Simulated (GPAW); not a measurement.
```
CaS (Oldhamite): optical spectrum from first principles
1.0
     0.00000    2.84300    2.84300
     2.84300    0.00000    2.84300
     2.84300    2.84300    0.00000
Ca S
1 1
Direct
  0.00000 0.00000 0.00000
  0.50000 0.50000 0.50000
# method: DFT, PBE, plane-wave PAW (GPAW data sets), scalar-relativistic, RPA, optical limit
# program: GPAW 26.7.0
# settings: response mesh 11×11×11, line width 0.15 eV, local field cutoff 50 eV, cutoff 500 eV, RPA kernel
# cost: 1 run, 8.7 s in all on 1 thread of Arm Neoverse V1, shared host (the runs of this entry)
# notes: The database entry behind the starting cell differs from later determinations by our own check (0.1 to 0.3 % short, probably kX units). Excitons and phonon-assisted transitions are missing; PBE gaps are as a rule too small, which pulls the onset down and ε∞ up. Distinct maxima of Im ε, read by a parabola through the highest points, lie at 5.33 eV (5.5), 5.93 eV (6.6), 6.58 eV (6.4) and 7.41 eV (6.1).
# electronic dielectric constant ε∞, mean over x, y and z (by symmetry where fewer were run) (RPA): 4.68
# main peak of Im epsilon, first axis: 5.93 eV
```

[Machine, clock and banner lines and Python warnings are left out of the logs.]

[Logs are printed without paths, hosts, clocks, repeated set-up lines and the standing remarks that a program may print on its own settings, such as how far it seeks lower states.]

[Hosts, paths, dates, database ids (printed as entryN), source tags and the programs' standing remarks are cut or masked in the printed files.]
